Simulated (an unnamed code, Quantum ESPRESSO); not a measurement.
**NaCl (Fm-3m): from Born charge to LO-TO splitting**

Wanted: the LO mode of NaCl (Fm-3m) from the TO mode and the field response.

Program: Quantum ESPRESSO 8.0 development, patched. Level of theory: DFT LDA, scalar-relativistic, plane waves, PseudoDojo norm-conserving pseudopotentials. Results are calculated unless marked as measured.

The database entry behind the starting cell differs from later determinations by our own check (an axis about 0.4 % short against later determinations), so it need not match the best structure at ambient conditions.

## Step 1: The relaxed structure

Symmetry: Fm-3m, No. 225, cubic system. Conventional cell: a = 5.466 Å, b = 5.466 Å, c = 5.466 Å, α = 90.00°, β = 90.00°, γ = 90.00°. Na has 6 Cl at 2.73 Å nearest. Nearest to Cl lie 6 Na at 2.73 Å. Farther neighbours and most contacts between anions are not listed.

Structure file:

```cif
data_structure
_symmetry_space_group_name_H-M 'P 1'
_symmetry_Int_Tables_number 1
_cell_length_a 3.8651
_cell_length_b 3.8651
_cell_length_c 3.8651
_cell_angle_alpha 60.000
_cell_angle_beta 60.000
_cell_angle_gamma 60.000
_cell_volume 40.83
loop_
_atom_site_label
_atom_site_type_symbol
_atom_site_fract_x
_atom_site_fract_y
_atom_site_fract_z
_atom_site_occupancy
Na1 Na 0.00000 0.00000 0.00000 1
Cl2 Cl 0.50000 0.50000 0.50000 1
```

This is the cell after its relaxation at this level of theory, not the database cell from which that began.

## Step 2: What the response run gave

A linear-response run on the relaxed cell, with the response to an electric field; only its zone-centre results are used. Cutoff 88 Ry, k mesh 8×8×8.

Output:

```text
[banners, grids, parts of the stress and lines that vanish by symmetry left out]
Program PHONON v.8.0dev
     Dynamical matrices for q-points given in input
     (   1q-points):
[...]
Exchange-correlation= PW
                           (   1   4   0   0   0   0   0)
[...]
kinetic-energy cut-off    =      88.0000  Ry
     charge density cut-off    =     352.0000  Ry
     convergence threshold     =      1.0E-18
[...]
Exchange-correlation= PW
                           (   1   4   0   0   0   0   0)
[...]
q = (   0.0000000   0.0000000   0.0000000 )
     49 Sym.Ops. (with q -> -q+G )
     G cutoff =  951.3523  (  30731 G-vectors)     FFT grid: ( 45, 45, 45)
     number of k points=    29
[...]
Mode symmetry, O_h (m-3m)  point group:
[...]
Dielectric constant
[...]
End of electric fields calculation
          Dielectric constant in cartesian axis
          (       2.676163921       0.000000000      -0.000000000 )
          (       0.000000000       2.676163921      -0.000000000 )
          (       0.000000000       0.000000000       2.676163921 )
          Effective charges (d Force / dE) in cartesian axis without acoustic sum rule applied (asr)
           atom    1  Na    Mean Z*:        1.07335
      Ex  (        1.07335        0.00000        0.00000 )
      Ey  (        0.00000        1.07335        0.00000 )
      Ez  (        0.00000        0.00000        1.07335 )
           atom    2  Cl    Mean Z*:       -1.07338
      Ex  (       -1.07338        0.00000       -0.00000 )
      Ey  (        0.00000       -1.07338        0.00000 )
      Ez  (        0.00000        0.00000       -1.07338 )
          Effective charges Sum: Mean:       -0.00004
[...]
Effective charges (d Force / dE) in cartesian axis with asr applied:
           atom    1  Na    Mean Z*:        1.07337
[...]
atom    2  Cl    Mean Z*:       -1.07337
[...]
Dielectric constant from finite-differences
          (       2.676222127       0.000000000       0.000000000 )
          (       0.000000000       2.676222127      -0.000000000 )
          (       0.000000000      -0.000000000       2.676222127 )
[...]
(       0.000000000       0.000000000       0.000000000 )
          (       0.000000000       0.000000000      -0.000000000 )
          (       0.000000000      -0.000000000       0.000000000 )
          (      -0.000000000       0.000000000      -0.000000000 )
          (      -0.000000000      -0.000000000       0.000000000 )
          (      -0.000000000      -0.000000000      -0.000000000 )
          (       0.000000000      -0.000000000       0.000000000 )
          (       0.000000000      -0.000000000       0.000000000 )
[...]
(      -0.000000000       0.000000000       0.000000000 )
          (      -0.000000000       0.000000000      -0.000000000 )
          (       0.000000000       0.000000000      -0.000000000 )
          (       0.000000000      -0.000000000      -0.000000000 )
          (       0.000000000       0.000000000       0.000000000 )
[...]
Representation #   1 modes #   1   2   3
[...]
End of self-consistent calculation
     Convergence has been achieved
     Representation #   2 modes #   4   5   6
[...]
End of self-consistent calculation
     Convergence has been achieved
[...]
Dielectric constant in cartesian axis
          (       2.676163921       0.000000000      -0.000000000 )
          (       0.000000000       2.676163921      -0.000000000 )
          (       0.000000000       0.000000000       2.676163921 )
          Effective charges (d Force / dE) in cartesian axis without acoustic sum rule applied (asr)
           atom    1  Na    Mean Z*:        1.07335
      Ex  (        1.07335        0.00000        0.00000 )
      Ey  (        0.00000        1.07335        0.00000 )
      Ez  (        0.00000        0.00000        1.07335 )
           atom    2  Cl    Mean Z*:       -1.07338
      Ex  (       -1.07338        0.00000       -0.00000 )
      Ey  (        0.00000       -1.07338        0.00000 )
      Ez  (        0.00000        0.00000       -1.07338 )
          Effective charges Sum: Mean:       -0.00004
[...]
Effective charges (d Force / dE) in cartesian axis with asr applied:
           atom    1  Na    Mean Z*:        1.07337
[...]
atom    2  Cl    Mean Z*:       -1.07337
[...]
q = (    0.000000000   0.000000000   0.000000000 )
[...]
freq (    1) =       0.129121 [THz] =       4.307023 [cm-1]
     freq (    2) =       0.129121 [THz] =       4.307023 [cm-1]
     freq (    3) =       0.129121 [THz] =       4.307023 [cm-1]
     freq (    4) =       5.650691 [THz] =     188.486761 [cm-1]
     freq (    5) =       5.650691 [THz] =     188.486761 [cm-1]
     freq (    6) =       5.650691 [THz] =     188.486761 [cm-1]
[...]
Mode symmetry, O_h (m-3m)  point group:
     freq (   1-   3) =          4.3  [cm-1]   --> T_1u G_15  G_4- I
     freq (   4-   6) =        188.5  [cm-1]   --> T_1u G_15  G_4- I

   JOB DONE.
```

| quantity | value |
| --- | --- |
| cell volume Ω (Å³) | 40.830 |
| mass of Na (u) | 22.990 |
| mass of Cl (u) | 35.450 |
| Born charge of Na, raw (e) | 1.073 |
| Born charge of Cl, raw (e) | -1.073 |
| ε∞ | 2.676 |
| ω(TO) after the sum rule (cm⁻¹) | 188.4 |

## Step 3: The calculation

The charges must sum to zero over the cell; taking off their mean, 0.000 e, leaves Z* = 1.073 e on Na. In the polar mode Na moves against Cl, so the reduced mass is μ = 22.99 × 35.45 / 58.44 = 13.946 u.

A longitudinal wave builds up a field that adds to the restoring force: ω(LO)² = ω(TO)² + 4π Z*² / (μ Ω ε∞), in Hartree atomic units. With μ = 25422 electron masses and Ω = 275.54 bohr³ the second term is 7.7239e-07 Ha², or 37205 cm⁻² (1 Ha = 219474.6 cm⁻¹).

So ω(LO) = √(35498 + 37205) = 269.6 cm⁻¹, and by the Lyddane-Sachs-Teller relation ε₀ = ε∞ (ω(LO)/ω(TO))² = 5.48.

## Step 4: Check against the program

The analysis program adds the same non-analytic term to the full matrix, here for q along (1 0 0).

Output:

```text
[banner, memory and clock lines left out]
Program DYNMAT v.8.0dev

     Reading Dynamical Matrix from file g.dyn
     ...Force constants read
     ...epsilon and Z* read
     ...Raman cross sections read

     Polarizability (A^3 units)
     multiply by 0.641552 for Clausius-Mossotti correction (not under assume_isolated = 'mt')
         5.446126    0.000000    0.000000
         0.000000    5.446126    0.000000
        -0.000000   -0.000000    5.446126

     IR activities are in (D/A)^2/amu units

# mode   [cm-1]    [THz]      IR
    1     -0.00   -0.0000    0.0000
    2     -0.00   -0.0000    0.0000
    3      0.00    0.0000    0.0000
    4    188.41    5.6485    1.9060
    5    188.41    5.6485    1.9060
    6    269.63    8.0834    1.9060
```

ε₀ comes from the program's run without a direction of q.

```csv
quantity,by hand,program
ω(LO) (cm⁻¹),269.6,269.6
ε₀,5.48,5.48
```

## Step 5: Outcome

```yaml
to_mode: 188.4 cm⁻¹
lo_mode: 269.6 cm⁻¹
static_dielectric_constant: 5.481
```

The LO mode of NaCl (Fm-3m) lies at 270 cm⁻¹, 81 cm⁻¹ above the TO mode; the formula meets the program within 0.1 cm⁻¹, as it must for a cubic crystal with one polar mode. ω(LO)² − ω(TO)² goes with Z*²/ε∞: an error of 5 % in ε∞ would move the LO mode by 3.3 cm⁻¹, and semilocal functionals tend to overestimate ε∞. These are harmonic values at zero temperature, at the volume of this functional, for the structure held cubic; stability elsewhere in the zone is no part of this calculation.

Wall times in the study that this comes from, which may hold more runs than are used here (LDA, NaCl, 2 atoms, k-mesh 8×8×8, cutoff 88 Ry), on shared hosts:

| program | run | hardware | runs | wall time |
| --- | --- | --- | --- | --- |
| Quantum ESPRESSO's pw.x | SCF | 2 MPI ranks of Intel Xeon Platinum 8488C (Sapphire Rapids) | 1 | 9.3 s |
| Quantum ESPRESSO's ph.x | phonons by linear response | 2 MPI ranks of Intel Xeon Platinum 8488C (Sapphire Rapids) | 1 | 7.7 min |
| Quantum ESPRESSO's dynmat.x | zone-centre modes, IR and Raman | 1 thread of Intel Xeon Platinum 8488C (Sapphire Rapids) | 2 | 0.68 to 0.7 s each |

Each time is that of one step. Some steps read the files of earlier runs, which need not all be listed here.

[Host names and launcher messages were left out of these logs when they were recorded.]

[Logs are printed without paths, hosts, clocks, repeated set-up lines and the standing remarks that a program may print on its own settings, such as how far it seeks lower states.]

[Hosts, paths, dates, database ids (printed as entryN), source tags and the programs' standing remarks are cut or masked in the printed files.]
